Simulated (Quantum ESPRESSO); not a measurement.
# SrO: electronic free energy of the static lattice less the lowest against volume, fitted and tested on a withheld row

The database entry behind the starting cell differs from later determinations by our own check (about 0.5 % short), so it need not match the best structure at ambient conditions.

System: SrO, 1 Sr and 1 O in the cell, space group Fm-3m. From the study “SrO (Fm-3m): from strain to phonon shift”.

Method: DFT LDA, scalar-relativistic, plane waves, JTH PAW pseudopotentials (Quantum ESPRESSO 7.5). Settings shared by all rows: cutoff 60 Ry, 8×8×8 k-mesh, fixed occupations, SCF threshold 1.00e-12 Ry.

Each row is one run; the cell is scaled evenly and the fractional positions agree within 0.0002.

Computed values, one withheld (times on 4 MPI ranks of Arm Neoverse V2, shared host):

```csv
volume (Å³/atom),electronic free energy of the static lattice less the lowest (meV/atom),time
15.234,21.58,6.6 s
15.72,?,5.8 s
16.206,0.00,5.7 s
16.692,4.39,6.6 s
17.178,16.88,7.9 s
```

**Question.** Choose a law, fit it, and give the withheld electronic free energy of the static lattice less the lowest (volume = 15.72 Å³/atom).

**Law.** Energy against volume follows the Birch–Murnaghan form, which is a polynomial in the Eulerian strain: second order (which fixes B′ at 4), a parabola in t = (V/16.206)^(−2/3) − 1. In symbols, E = c0 + c1 t + c2 t², with electronic free energy of the static lattice less the lowest in meV/atom.

**Fit.** Least squares on 4 rows gives c0 = 0.028017, c1 = 10.6387 and c2 = 11906.6.

```
volume (Å³/atom)          t  computed     fit  computed − fit
          15.234   0.042096     21.58  21.576           0.004
          16.206          0      0.00   0.028          -0.028
          16.692  -0.019506      4.39   4.351           0.039
          17.178  -0.038088     16.88  16.895          -0.015
```

The slope vanishes at t = -4.47e-4, so the minimum lies at V = 16.206 × (1 + t)^(−3/2) = 16.22 Å³/atom. There B = V d²E/dV² = (4/9)(1 + t)² (d²E/dt²) / V = 104 GPa.

**Prediction.** At volume = 15.72 Å³/atom, t = 0.020506, so the law predicts 5.253 meV/atom. The computed value is 5.18 meV/atom, 0.073 below the prediction. The row lies between fitted rows, so this is an interpolation.

[Host names and launcher messages were left out of these logs when they were recorded.]

[Logs are printed without paths, hosts, clocks, repeated set-up lines and the standing remarks that a program may print on its own settings, such as how far it seeks lower states.]

[Hosts, paths, dates, database ids (printed as entryN), source tags and the programs' standing remarks are cut or masked in the printed files.]
